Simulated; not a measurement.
A series of runs on CsPbBr3 (Pm-3m).

It takes space group Pm-3m (No. 221, cubic). Conventional cell: a = 5.870 Å, b = 5.870 Å, c = 5.870 Å, α = 90.00°, β = 90.00°, γ = 90.00°. Cs has 12 Br at 4.15 Å nearest. Nearest to Pb lie 6 Br at 2.94 Å. Nearest to Br lie 2 Pb at 2.94 Å and 4 Cs at 4.15 Å. Farther neighbours and most contacts between anions are not listed.

```
Cs Pb Br
1.0
     5.87000    0.00000    0.00000
     0.00000    5.87000    0.00000
     0.00000    0.00000    5.87000
Cs Pb Br
1 1 3
Direct
  0.00000 0.00000 0.00000
  0.50000 0.50000 0.50000
  0.00000 0.50000 0.50000
  0.50000 0.00000 0.50000
  0.50000 0.50000 0.00000
```

The cell and positions come from the Crystallography Open Database and are kept as given unless a step says otherwise. Spin-orbit coupling is left out unless a run names it.

Gaps on one mesh (2×2×2 mesh, 843 empty bands, screening to 150 eV, PAW set soft_1 files) as the start is changed. Program: an electronic-structure code.

```tsv
run	exact-exchange fraction	start gap (eV)	G0W0 gap (eV)
PBE	0	1.471	2.499
PBE with 20 % screened exact exchange	0.2	2.052	2.880
PBE with 50 % screened exact exchange	0.5	2.977	3.411
PBE with 60 % screened exact exchange	0.6	3.297	3.577
PBE with 90 % screened exact exchange	0.9	4.277	4.035
```

Q: Fit the last column against the exact-exchange fraction by a straight line and predict the withheld run, PBE with 10 % screened exact exchange (exact-exchange fraction = 0.1). How good is the prediction?

Least squares: the means are x = 0.44 and y = 3.280 eV; Σ(x − x̄)(y − ȳ) = 0.8419 and Σ(x − x̄)² = 0.492, so the slope is 1.711.

G0W0: 2.528 +1.7112 x eV, with an r.m.s. residual of 0.026 eV. It predicts 2.699 eV; the run gave 2.693 eV, a miss of −0.006 eV, 0 % of the range of the series. The miss is well under the scatter of the fit, which is partly luck.

The start's gap rises by 3.12 eV per unit and the G0W0 gap by 1.71 eV, 55 % of it: G0W0 removes part of the dependence on its start, not all.

Limits: not at the basis limit; no spin-orbit coupling; coarse k mesh.

Measured cost of this study's runs, whether or not they are used above (G0W0, CsPbBr3, 5 atoms, k-mesh 2×2×2, cutoff 420 eV, 843 empty bands, screening cutoff 150 eV, contour deformation), all on 1 × NVIDIA H100 80GB HBM3 (shared by up to 6 runs) with 3 threads of AMD EPYC 7R13 (Zen 3), shared host:

| level | runs | wall time |
| --- | --- | --- |
| PBE | 1 | 12 s |
| PBE-type hybrid | 5 | 36 to 48 s each |

[Paths, hosts, dates, memory and timing lines, banners, echoed tables and standing remarks are left out of the program output.]

[Logs are printed without paths, hosts, clocks, repeated set-up lines and the standing remarks that a program may print on its own settings, such as how far it seeks lower states.]

[Runs of the session that timed out or met a known fault of the program may be left out.]

[Cells called generated may have been cut or substituted from an entry of the Crystallography Open Database or the Materials Project.]

[Hosts, paths, dates, database ids (printed as entryN), source tags and the programs' standing remarks are cut or masked in the printed files.]
